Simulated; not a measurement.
Records of electronic-structure calculations.

**TiAl (P-6m2): from the cell to its phonons**

Symmetry: P-6m2, No. 187, hexagonal system. Conventional cell: a = 2.846 Å, b = 2.846 Å, c = 4.621 Å, α = 90.00°, β = 90.00°, γ = 120.00°. Nearest to Ti lie 6 Al at 2.84 Å and 6 Ti at 2.85 Å. Al has 6 Ti at 2.84 Å and 6 Al at 2.85 Å nearest. Farther neighbours are not listed.

```yaml
method: DFT PBEsol, scalar-relativistic, plane waves, PAW
program: unnamed code
settings_of_one_run: cutoff 420 eV, 18×18×8 k-mesh, 6×6×4 q-mesh, Methfessel-Paxton occupations, smearing width 0.15 eV
cost: 4 runs, 11 min in all on 4 threads of Arm Neoverse V2, shared host (the runs of this entry)
notes: With no gap, or one that is small against the smearing, the frequencies hang on the k mesh and the smearing, most of all near Kohn anomalies. The phonon runs are without spin polarisation, although the cell has an odd electron count. These are harmonic frequencies at zero temperature: anharmonic shifts, linewidths and thermal expansion are left out.
space_group_after_relaxation_within_0p01_a: P-6m2
volume_per_atom: 16.2 Å³
electronic_character: no gap on this mesh
highest_optical_mode_at_the_zone_centre_no_lo_to_term: 342 cm⁻¹
lowest_optical_zone_centre_mode: 182 cm⁻¹
lowest_mode_on_the_q_mesh_acoustic_modes_at_gamma_apart: 25.1 cm⁻¹
highest_frequency_on_the_path_or_at_a_solved_wavevector: 342 cm⁻¹
zero_point_energy_per_atom: 39.3 meV
heat_capacity_at_300_k: 22.7 J/(mol atoms K)
vibrational_entropy_at_300_k: 27.4 J/(mol atoms K)
debye_temperature_second_moment: 414 K
imaginary_modes_on_the_6x6x4_q_mesh: none
```

The structure is a minimum as far as tested: no mode is imaginary at the 21 irreducible wavevectors of the 6×6×4 mesh, and the softest away from the acoustic zeros lies at 25 cm⁻¹. The optical modes at Γ span 182 to 342 cm⁻¹.

[Logs are printed without paths, hosts, clocks, repeated set-up lines and the standing remarks that a program may print on its own settings, such as how far it seeks lower states.]

[Hosts, paths, dates, database ids (printed as entryN), source tags and the programs' standing remarks are cut or masked in the printed files.]
